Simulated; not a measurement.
## The vacancy V_O in GaBO3 (R-3c) at charge 0

Aim: the structure, spin and electronic states of V_O in GaBO3 (R-3c) with charge 0. The model is a cell of 80 host atoms with 1 O taken out.

Main program and level: unnamed code; plane-wave PAW DFT, PBEsol; relaxation and single points of a defect supercell.

### Step 1. The starting structure

The cell holds 79 atoms: 16 Ga, 16 B and 47 O. Cell: a = 10.832 Å, b = 10.832 Å, c = 10.832 Å, α = 50.1°, β = 50.1°, γ = 50.1°. It derives from GaBO3 (space group R-3c). Nearest the centre at fractional (0.625, 0.474, 0.276): B62 at 1.38 Å, Ga41 at 1.99 Å, Ga71 at 1.99 Å, O25 at 2.39 Å, O76 at 2.39 Å, O67 at 2.75 Å, O28 at 2.75 Å, O15 at 2.78 Å.

Structure file:

```xyz
79
Lattice="4.5849 2.6471 9.4498 -4.5849 2.6471 9.4498 0.0000 -5.2942 9.4498" Properties=species:S:1:pos:R:3 pbc="T T T"
Ga    0.0000    0.0000    7.0874
Ga    0.0000    0.0000    0.0000
B     0.0000    0.0000    3.5437
B     0.0000    0.0000   10.6311
O     0.9120    1.3235    8.2686
O    -1.6022    0.1281    8.2686
O     0.6902   -1.4516    8.2686
O     1.6022   -0.1281    5.9062
O    -0.6902    1.4516    5.9062
O    -0.9120   -1.3235    5.9062
Ga    0.0000   -2.6471   11.8123
Ga    0.0000   -2.6471    4.7249
B     0.0000   -2.6471    8.2686
B     0.0000   -2.6471   15.3560
O     0.9120   -1.3235   12.9935
O    -1.6022   -2.5190   12.9935
O     0.6902   -4.0987   12.9935
O     1.6022   -2.7752   10.6311
O    -0.6902   -1.1955   10.6311
O    -0.9120   -3.9706   10.6311
Ga   -2.2925    1.3235   11.8123
Ga   -2.2925    1.3235    4.7249
B    -2.2925    1.3235    8.2686
B    -2.2925    1.3235   15.3560
O    -1.3804    2.6471   12.9935
O    -3.8947    1.4516   12.9935
O    -1.6022   -0.1281   12.9935
O    -0.6902    1.1955   10.6311
O    -2.9827    2.7752   10.6311
O    -3.2045    0.0000   10.6311
Ga   -2.2925   -1.3235   16.5372
Ga   -2.2925   -1.3235    9.4498
B    -2.2925   -1.3235   12.9935
B    -2.2925   -1.3235   20.0809
O    -1.3804    0.0000   17.7185
O    -3.8947   -1.1955   17.7185
O    -1.6022   -2.7752   17.7185
O    -0.6902   -1.4516   15.3560
O    -2.9827    0.1281   15.3560
O    -3.2045   -2.6471   15.3560
Ga    2.2925    1.3235   11.8123
Ga    2.2925    1.3235    4.7249
B     2.2925    1.3235    8.2686
B     2.2925    1.3235   15.3560
O     3.2045    2.6471   12.9935
O     2.9827   -0.1281   12.9935
O     3.8947    1.1955   10.6311
O     1.6022    2.7752   10.6311
O     1.3804    0.0000   10.6311
Ga    2.2925   -1.3235   16.5372
Ga    2.2925   -1.3235    9.4498
B     2.2925   -1.3235   12.9935
B     2.2925   -1.3235   20.0809
O     3.2045    0.0000   17.7185
O     0.6902   -1.1955   17.7185
O     2.9827   -2.7752   17.7185
O     3.8947   -1.4516   15.3560
O     1.6022    0.1281   15.3560
O     1.3804   -2.6471   15.3560
Ga    0.0000    2.6471   16.5372
Ga    0.0000    2.6471    9.4498
B     0.0000    2.6471   12.9935
B     0.0000    2.6471   20.0809
O     0.9120    3.9706   17.7185
O    -1.6022    2.7752   17.7185
O     0.6902    1.1955   17.7185
O     1.6022    2.5190   15.3560
O    -0.6902    4.0987   15.3560
O    -0.9120    1.3235   15.3560
Ga    0.0000    0.0000   21.2622
Ga    0.0000    0.0000   14.1748
B     0.0000    0.0000   17.7185
B     0.0000    0.0000   24.8058
O     0.9120    1.3235   22.4434
O    -1.6022    0.1281   22.4434
O     0.6902   -1.4516   22.4434
O     1.6022   -0.1281   20.0809
O    -0.6902    1.4516   20.0809
O    -0.9120   -1.3235   20.0809
```

Known beforehand: the electronic dielectric constant, (3.90, 3.90, 3.48), and the static one, (10.39, 10.39, 11.08), from a response run on this crystal (DFPT, PBEsol) at that run's own cell.

The cell's shortest repeat is 9.2 Å.

### Step 2. Relaxing the atoms, PBEsol

Each atom starts 0.05 Å or so off its site in a random direction: a symmetric start keeps its symmetry, and would miss off-centre moves and Jahn–Teller distortions. Forces are taken at one point at (¼, ¼, ¼).

Input file q0.relax/input.yaml:

```yaml
crystal:
  lattice:
    - [2.29245231, 1.32354796, 4.72492267]
    - [-2.29245231, 1.32354796, 4.72492267]
    - [0.0, -2.64709591, 4.72492267]
  atoms:
    - { symbol: Ga, position: [0.5, 0.5, 0.5] }
    - { symbol: Ga, position: [0.0, 0.0, 0.0] }
    - { symbol: B, position: [0.25, 0.25, 0.25] }
    - { symbol: B, position: [0.75, 0.75, 0.75] }
    - { symbol: O, position: [0.94892307, 0.55107693, 0.25] }
    - { symbol: O, position: [0.25, 0.94892307, 0.55107693] }
    - { symbol: O, position: [0.55107693, 0.25, 0.94892307] }
    - { symbol: O, position: [0.75, 0.05107693, 0.44892307] }
    - { symbol: O, position: [0.44892307, 0.75, 0.05107693] }
    - { symbol: O, position: [0.05107693, 0.44892307, 0.75] }
  supercell: [2, 2, 2]
  defects: [{ vacancy: 45 }]
basis:
  ecutwfc: 420
  xc_grid: 2
hamiltonian:
  xc: pbesol
kpoints:
  mp_grid: { grid: [1, 1, 1], shift: [0.25, 0.25, 0.25] }
scf:
  occupations: { method: fixed }
  max_iter: 100
output:
  forces: true
  charged_corrections: { epsilon: [3.9, 3.9, 3.48], static_epsilon: [10.39, 10.39, 11.08] }
relax:
  f_tol: 0.02
  max_steps: 80
  random_displacement: { amplitude: 0.05, seed: 7165 }
checkpoint:
  write: "../q0.relax.run"
  compress: false
  write_wavefunctions: true
  write_every: 100000
```

Command:

```console
$ dft run input.yaml --threads 4 --pin off --max-ram 7536MiB --backend cpu --events-out ev --progress --plain --runs-dir out
```

Numbers of over 12 decimals in the logs are rounded to 6 here.

Log:

```text
[... repeated set-up lines and file paths are left out, and long positions are rounded to six places ...]
Engine: dft, x86_64-unknown-linux-gnu
Pseudopotentials: kind: paw
Pseudopotential: Ga, paw, valence charge 13, recommended cutoff 420 eV (normal), Ga.paw
Pseudopotential: B, paw, valence charge 3, recommended cutoff 420 eV (normal), B.paw
Pseudopotential: O, paw, valence charge 6, recommended cutoff 420 eV (normal), O.paw
Functional definition: PBEsol
  exchange = pbesol_x
  correlation = pbesol_c
Crystal: 79 atoms, lattice volume = 688.139 Å³
Basis set: ecut = 420 eV, 13447 PW (Γ), exchange–correlation on 150×150×150 points (8 copies of the dense FFT grid, shifted against one another)
Bands: 348, of which v1, the nominal top of the filled ones, is band 269 counted from 1 (268 counted from 0)
Symmetry: 1 space group operations
k-points: 1
Non-local potential: Ga, projectors of the file, l = 0: 2, l = 1: 2, l = 2: 3, l = 3: 1
Non-local potential: B, projectors of the file, l = 0: 2, l = 1: 2, l = 2: 1
Non-local potential: O, projectors of the file, l = 0: 2, l = 1: 2, l = 2: 1
PAW form: soft (Blöchl's): semilocal exchange-correlation on the pseudo side does not see the compensation charge
PAW frozen core: Ga, regenerated for the run's functional, and the local potential with it (the file was generated under x = pbe(κ = 0.804, μ = 0.219515), c = pbe(β = 0.066725))
PAW frozen core: B, regenerated for the run's functional, and the local potential with it (the file was generated under x = pbe(κ = 0.804, μ = 0.219515), c = pbe(β = 0.066725))
PAW frozen core: O, regenerated for the run's functional, and the local potential with it (the file was generated under x = pbe(κ = 0.804, μ = 0.219515), c = pbe(β = 0.066725))
PAW one-centre angular grid: Ga, 590 points (default); XC on 64 Gauss nodes
PAW one-centre angular grid: B, 110 points (default); XC on 64 Gauss nodes
PAW one-centre angular grid: O, 110 points (default); XC on 64 Gauss nodes
Initial density: superposition of atomic densities (neutral atoms: chi_scale 0, normalization atom), corrected by the library's trained network
Initial wavefunctions: pseudopotential atomic-orbital guess
Functional: x = pbesol(κ = 0.804, μ = 0.123457), c = pbesol(β = 0.046)
SCF iter   1: F=—  HF=-88740.758378 eV  |F-HF|=—  |Δ(HF+E_count)|=         —  Δρ=1.54e-2  dr2=1.42e0  ethr=1.77e-3  ⟨swp⟩=5.0  Hψ=1079  notcnv=0  defer=77
preconditioner: auto → Resta (q_TF=auto, 2.619 Å⁻¹)  ε∞=4.3  [insulator: Δε(μ)=2.766 eV  Ē_g=18.025 eV  n_scr=210 (ndim 8)  ℏωp=32.8 eV  f_vac=0.000  ε∞_Penn≈4.3]
SCF iter   2: F=—  HF=-88740.358036 eV  |F-HF|=—  |Δ(HF+E_count)|=   4.00e-1  Δρ=2.79e-3  dr2=8.44e-2  ethr=2.64e-4  ⟨swp⟩=2.0  Hψ=503  notcnv=0  defer=77
SCF iter   3: F=—  HF=-88740.343141 eV  |F-HF|=—  |Δ(HF+E_count)|=   1.49e-2  Δρ=1.43e-3  dr2=2.18e-2  ethr=1.57e-5  ⟨swp⟩=4.0  Hψ=542  notcnv=0  defer=77
SCF iter   4: F=—  HF=-88740.338795 eV  |F-HF|=—  |Δ(HF+E_count)|=   4.35e-3  Δρ=4.85e-4  dr2=1.36e-3  ethr=4.05e-6  ⟨swp⟩=3.0  Hψ=445  notcnv=0  defer=77
SCF iter   5: F=—  HF=-88740.339218 eV  |F-HF|=—  |Δ(HF+E_count)|=   4.23e-4  Δρ=1.75e-4  dr2=1.93e-4  ethr=2.53e-7  ⟨swp⟩=2.0  Hψ=613  notcnv=0  defer=77
SCF iter   6: F=—  HF=-88740.339211 eV  |F-HF|=—  |Δ(HF+E_count)|=   6.61e-6  Δρ=4.51e-5  dr2=1.35e-5  ethr=3.58e-8  ⟨swp⟩=2.0  Hψ=495  notcnv=0  defer=77
SCF iter   7: F=-88740.339211 eV  HF=-88740.339213 eV  |F-HF|=2.38e-6  |Δ(HF+E_count)|=   1.95e-6  Δρ=2.34e-5  dr2=2.79e-6  ethr=1.86e-9  ⟨swp⟩=4.0  Hψ=997  notcnv=0
SCF 1 converged in 7 iterations: F = -88740.339211 eV  dr2 = 2.79e-6
  greatest PAW one-centre occupation: 0.998 electrons in one spin orbital (limit 2), on the Ga atom at site 10 (counted from 0), in its partial waves of l = 2
relax step   1: F+E_penalty+E_count = -88740.33921062 eV  Δ(F+E_penalty+E_count) = +0.000e0 eV  max|allowed force component| = 3.417e0 eV/Å  Δτ_max = 0.0000 Å  (7 SCF iters, dr2 threshold 1.00e-5 eV, accepted)
[... the SCF cycles and remarks between the steps are left out from here to the last step ...]
relax step   2: F+E_penalty+E_count = -88741.92299705 eV  Δ(F+E_penalty+E_count) = -1.584e0 eV  max|allowed force component| = 1.891e0 eV/Å  Δτ_max = 0.0891 Å  (6 SCF iters, dr2 threshold 1.00e-4 eV, accepted)
relax step   3: F+E_penalty+E_count = -88742.48483999 eV  Δ(F+E_penalty+E_count) = -5.618e-1 eV  max|allowed force component| = 5.887e-1 eV/Å  Δτ_max = 0.0622 Å  (6 SCF iters, dr2 threshold 1.00e-4 eV, accepted)
relax step   4: F+E_penalty+E_count = -88742.57650671 eV  Δ(F+E_penalty+E_count) = -9.167e-2 eV  max|allowed force component| = 2.139e-1 eV/Å  Δτ_max = 0.0200 Å  (5 SCF iters, dr2 threshold 3.36e-5 eV, accepted)
relax step   5: F+E_penalty+E_count = -88742.60827027 eV  Δ(F+E_penalty+E_count) = -3.176e-2 eV  max|allowed force component| = 1.001e-1 eV/Å  Δτ_max = 0.0178 Å  (5 SCF iters, dr2 threshold 4.43e-6 eV, accepted)
relax step   6: F+E_penalty+E_count = -88742.61240286 eV  Δ(F+E_penalty+E_count) = -4.133e-3 eV  max|allowed force component| = 6.650e-2 eV/Å  Δτ_max = 0.0115 Å  (6 SCF iters, dr2 threshold 1.32e-6 eV, accepted)
relax step   7: F+E_penalty+E_count = -88742.61337986 eV  Δ(F+E_penalty+E_count) = -9.770e-4 eV  max|allowed force component| = 2.903e-2 eV/Å  Δτ_max = 0.0099 Å  (5 SCF iters, dr2 threshold 9.68e-7 eV, accepted)
relax step   8: F+E_penalty+E_count = -88742.61367059 eV  Δ(F+E_penalty+E_count) = -2.907e-4 eV  max|allowed force component| = 1.496e-2 eV/Å  Δτ_max = 0.0027 Å  (6 SCF iters, accepted)
relax step   9: F+E_penalty+E_count = -88742.61374470 eV  Δ(F+E_penalty+E_count) = -7.412e-5 eV  max|allowed force component| = 8.860e-3 eV/Å  Δτ_max = 0.0017 Å  (5 SCF iters, accepted)
relax step  10: F+E_penalty+E_count = -88742.61378644 eV  Δ(F+E_penalty+E_count) = -4.173e-5 eV  max|allowed force component| = 9.740e-3 eV/Å  Δτ_max = 0.0022 Å  (5 SCF iters, accepted)
relax step  11: F+E_penalty+E_count = -88742.61389423 eV  Δ(F+E_penalty+E_count) = -1.078e-4 eV  max|allowed force component| = 2.695e-2 eV/Å  Δτ_max = 0.0064 Å  (6 SCF iters, accepted)
relax step  12: F+E_penalty+E_count = -88742.61457152 eV  Δ(F+E_penalty+E_count) = -6.773e-4 eV  max|allowed force component| = 1.281e-1 eV/Å  Δτ_max = 0.0395 Å  (7 SCF iters, dr2 threshold 7.26e-7 eV, accepted)
relax step  13: F+E_penalty+E_count = -88742.61545536 eV  Δ(F+E_penalty+E_count) = -8.838e-4 eV  max|allowed force component| = 1.826e-1 eV/Å  Δτ_max = 0.0249 Å  (5 SCF iters, dr2 threshold 1.64e-5 eV, accepted)
relax step  14: F+E_penalty+E_count = -88742.61568742 eV  Δ(F+E_penalty+E_count) = -2.321e-4 eV  max|allowed force component| = 1.838e-1 eV/Å  Δτ_max = 0.0020 Å  (3 SCF iters, dr2 threshold 3.34e-5 eV, accepted)
relax step  15: F+E_penalty+E_count = -88742.48125947 eV  Δ(F+E_penalty+E_count) = +1.344e-1 eV  max|allowed force component| = 9.096e-1 eV/Å  Δτ_max = 0.1469 Å  (6 SCF iters, dr2 threshold 3.38e-5 eV, rejected (line search))
relax step  16: F+E_penalty+E_count = -88742.62993850 eV  Δ(F+E_penalty+E_count) = -1.425e-2 eV  max|allowed force component| = 5.368e-2 eV/Å  Δτ_max = 0.0705 Å  (8 SCF iters, accepted)
relax step  17: F+E_penalty+E_count = -88742.63352849 eV  Δ(F+E_penalty+E_count) = -3.590e-3 eV  max|allowed force component| = 1.381e-1 eV/Å  Δτ_max = 0.0977 Å  (8 SCF iters, accepted)
relax step  18: F+E_penalty+E_count = -88742.54764380 eV  Δ(F+E_penalty+E_count) = +8.588e-2 eV  max|allowed force component| = 6.629e-1 eV/Å  Δτ_max = 0.0611 Å  (7 SCF iters, dr2 threshold 1.63e-6 eV, rejected (line search))
relax step  19: F+E_penalty+E_count = -88742.63364759 eV  Δ(F+E_penalty+E_count) = -1.191e-4 eV  max|allowed force component| = 1.650e-1 eV/Å  Δτ_max = 0.0306 Å  (8 SCF iters, accepted)
relax step  20: F+E_penalty+E_count = -88742.63704808 eV  Δ(F+E_penalty+E_count) = -3.400e-3 eV  max|allowed force component| = 9.097e-2 eV/Å  Δτ_max = 0.0259 Å  (4 SCF iters, dr2 threshold 2.72e-5 eV, accepted)
relax step  21: F+E_penalty+E_count = -88742.63817735 eV  Δ(F+E_penalty+E_count) = -1.129e-3 eV  max|allowed force component| = 3.760e-2 eV/Å  Δτ_max = 0.0075 Å  (5 SCF iters, dr2 threshold 2.51e-6 eV, accepted)
SCF iter   1: F=—  HF=-88742.637585 eV  |F-HF|=—  |Δ(HF+E_count)|=         —  Δρ=4.89e-4  dr2=6.67e-4  ethr=1.57e-6  ⟨swp⟩=4.0  Hψ=706  notcnv=0  defer=77
SCF iter   2: F=—  HF=-88742.637438 eV  |F-HF|=—  |Δ(HF+E_count)|=   1.47e-4  Δρ=2.42e-4  dr2=1.53e-4  ethr=1.24e-7  ⟨swp⟩=2.0  Hψ=581  notcnv=0  defer=77
SCF iter   3: F=—  HF=-88742.637424 eV  |F-HF|=—  |Δ(HF+E_count)|=   1.41e-5  Δρ=4.15e-5  dr2=7.77e-6  ethr=2.84e-8  ⟨swp⟩=2.0  Hψ=495  notcnv=0  defer=75
SCF iter   4: F=—  HF=-88742.638499 eV  |F-HF|=—  |Δ(HF+E_count)|=   1.08e-3  Δρ=1.50e-5  dr2=1.41e-6  ethr=1.44e-9  ⟨swp⟩=2.0  Hψ=539  notcnv=0  defer=75
SCF iter   5: F=—  HF=-88742.638499 eV  |F-HF|=—  |Δ(HF+E_count)|=   2.39e-8  Δρ=5.82e-6  dr2=2.54e-7  ethr=2.63e-10  ⟨swp⟩=2.0  Hψ=527  notcnv=0  defer=75
SCF iter   6: F=-88742.638499 eV  HF=-88742.638499 eV  |F-HF|=1.42e-8  |Δ(HF+E_count)|=   2.34e-8  Δρ=2.16e-6  dr2=2.87e-8  ethr=1.86e-11  ⟨swp⟩=4.0  Hψ=1010  notcnv=0
SCF 22 converged in 6 iterations: F = -88742.638499 eV  dr2 = 2.87e-8
relax step  22: F+E_penalty+E_count = -88742.63849943 eV  Δ(F+E_penalty+E_count) = -3.221e-4 eV  max|allowed force component| = 8.996e-3 eV/Å  Δτ_max = 0.0049 Å  (6 SCF iters, accepted)
NSCF: frozen V_eff on 1 k-points
the band table was solved once a step of the walk had ended and its energy, with any forces and stress, was formed, with the checks that follow a solve (1388 applications of the Hamiltonian). They found nothing against the state; [...]
SCF converged after 6 iterations
Free energy (F): -88742.638499 eV
Harris-Foulkes:  -88742.638499 eV  (|F-HF|=1.42e-8)
Internal energy: -88742.638499 eV  (E = F + TS)
E sigma→0 (E₀):  -88742.638499 eV
Fermi energy:    8.556412 eV
--- Per-component energies (eV) ---
  E_band       = -623.196603
  E_kinetic    = 10923.471102
  E_local      = -44301.783847  (includes V_loc(G=0)·N_el)
  E_nonlocal   = 9438.536015
  E_hartree    = 18920.601921
  E_xc         = -4986.842404
  E_vxc        = -5883.348964  (∫ρ·V_xc dr)
  E_paw        = -39769.432214  (= ΣΔE_a)
  E_vpaw       = -8641.390648  (= ΣTr[D̂ρ^β])
  E_aug_tail   = 0.116247  (compensation charges beyond the density's cutoff)
  E_ewald      = -38983.006871
  E_core_change = 15.701552  (= ΣΔE_core)
  E_smearing   = -0.000000  (= −TS)
  E_closure    = -0.000000  (closes the sum)
  Σ components = -88742.638499   (vs F -88742.638499, Δ=0.00e0)
--- Forces (eV/Å), atoms counted from 1 ---
  atom   1  Ga    -0.00070501     0.00232464     0.00127399
  atom   2  Ga    -0.00126468    -0.00101451     0.00314861
  [... 12 atoms left out ...]
  atom  15  O     -0.00137853     0.00226890    -0.00252781
  [... 9 atoms left out ...]
  atom  25  O      0.00833335    -0.00513616    -0.00316983
  [... 1 atom left out ...]
  atom  27  O      0.00199225     0.00098789    -0.00080085
  atom  28  O     -0.00006102     0.00166364     0.00186766
  [... 12 atoms left out ...]
  atom  41  Ga    -0.00219335     0.00115140     0.00094979
  [... 3 atoms left out ...]
  atom  45  O     -0.00508257    -0.00230808    -0.00155394
  [... 16 atoms left out ...]
  atom  62  B      0.00077472     0.00467673     0.00234441
  [... 4 atoms left out ...]
  atom  67  O      0.00016132    -0.00267971    -0.00459127
  [... 3 atoms left out ...]
  atom  71  Ga    -0.00344133    -0.00149188    -0.00899555
  [... 4 atoms left out ...]
  atom  76  O     -0.00127259    -0.00823942    -0.00165823
  [... 3 atoms left out ...]
  max |Σ_I F_I| component: 2.78e-5 eV/Å
--- Band table (eV) ---
  k-point 0: bands = ["-12.3986", "-12.0497", "-11.5505", "-11.5329", [... 340 left out ...] "20.0779", "20.1438", "20.2982", "20.3960"]
--- Relaxed structure (22 steps of the walk, 20 accepted, 0 SCFs on fresh bases) ---
  F+E_penalty+E_count = -88742.63849943 eV   max|allowed force component| = 8.996e-3 eV/Å
  atoms:
    - { symbol: Ga, position: [0.250790, 0.252597, 0.247048] }
    - { symbol: Ga, position: [0.000630, -0.000425, -0.002646] }
    [... 12 atoms left out ...]
    - { symbol: O, position: [0.473962, 0.278207, 0.620828] }
    [... 9 atoms left out ...]
    - { symbol: O, position: [0.470113, 0.775325, 0.132244] }
    [... 1 atom left out ...]
    - { symbol: O, position: [0.272261, 0.627456, 0.473549] }
    - { symbol: O, position: [0.379503, 0.525966, 0.225458] }
    [... 12 atoms left out ...]
    - { symbol: Ga, position: [0.753779, 0.241584, 0.248346] }
    [... 3 atoms left out ...]
    - { symbol: O, position: [0.970743, 0.276938, 0.126735] }
    [... 16 atoms left out ...]
    - { symbol: B, position: [0.617091, 0.623718, 0.145593] }
    [... 4 atoms left out ...]
    - { symbol: O, position: [0.874557, 0.526391, 0.224999] }
    [... 3 atoms left out ...]
    - { symbol: Ga, position: [0.519348, 0.504877, 0.458873] }
    [... 4 atoms left out ...]
    - { symbol: O, position: [0.766533, 0.615974, 0.995836] }
    [... 3 atoms left out ...]
```

Elapsed: 4.6 min, on 4 threads of Intel Xeon Platinum 8259CL at 2.50GHz (Skylake/Cascade Lake), shared host; peak memory 1.9 GiB.

Step by step:

```
step  energy less that of the first step (eV)  largest force component (eV/Å)
   1                                   0.0000                          3.4166
   2                                  -1.5838                          1.8913
   3                                  -2.1456                          0.5887
   4                                  -2.2373                          0.2139
   5                                  -2.2691                          0.1001
   6                                  -2.2732                          0.0665
   7                                  -2.2742                          0.0290
   8                                  -2.2745                          0.0150
   9                                  -2.2745                          0.0089
  10                                  -2.2746                          0.0097
  11                                  -2.2747                          0.0269
  12                                  -2.2754                          0.1281
  13                                  -2.2762                          0.1826
  14                                  -2.2765                          0.1838
  15                                  -2.1420                          0.9096
  16                                  -2.2907                          0.0537
  17                                  -2.2943                          0.1381
  18                                  -2.2084                          0.6629
  19                                  -2.2944                          0.1650
  20                                  -2.2978                          0.0910
  21                                  -2.2990                          0.0376
  22                                  -2.2993                          0.0090
```

Relaxation steps 15, 18 were tried and not accepted.

The atoms that moved most (Å, from the sites as typed, ahead of the random displacement, the mean shift of all atoms taken out):

```
atom      dx      dy      dz  length
Ga71   0.072   0.282  -0.164   0.334
 B62  -0.025  -0.133   0.103   0.171
 O76   0.006  -0.161   0.027   0.163
Ga41   0.062  -0.004  -0.064   0.089
 O69  -0.020   0.017   0.075   0.079
 O28   0.024   0.008   0.052   0.058
 O25  -0.013  -0.050   0.021   0.056
 B14  -0.020   0.048  -0.014   0.054
```

The largest force component ends at 0.0090 eV/Å, within the tolerance of 0.02 eV/Å. The energy fell by 2.30 eV, counted from the randomly displaced start.

The atoms nearest to the centre after the run:

```
atom  distance (Å)
 B62         1.288
Ga71         1.674
Ga41         2.075
 O76         2.230
 O25         2.383
 O28         2.690
 O67         2.753
 O46         2.755
 O15         2.755
 O45         2.756
 O27         2.804
```

(Part 1 of 2 ends here.)

[Logs are printed without paths, hosts, clocks, repeated set-up lines and the standing remarks that a program may print on its own settings, such as how far it seeks lower states.]

[Hosts, paths, dates, database ids (printed as entryN), source tags and the programs' standing remarks are cut or masked in the printed files.]

[A defect's name tells the site on which it was built; relaxed atoms can leave that site.]

[For some hosts the program warned that the k-mesh of the response run may be too coarse for force constants and the static dielectric constant; such warnings are not shown here.]
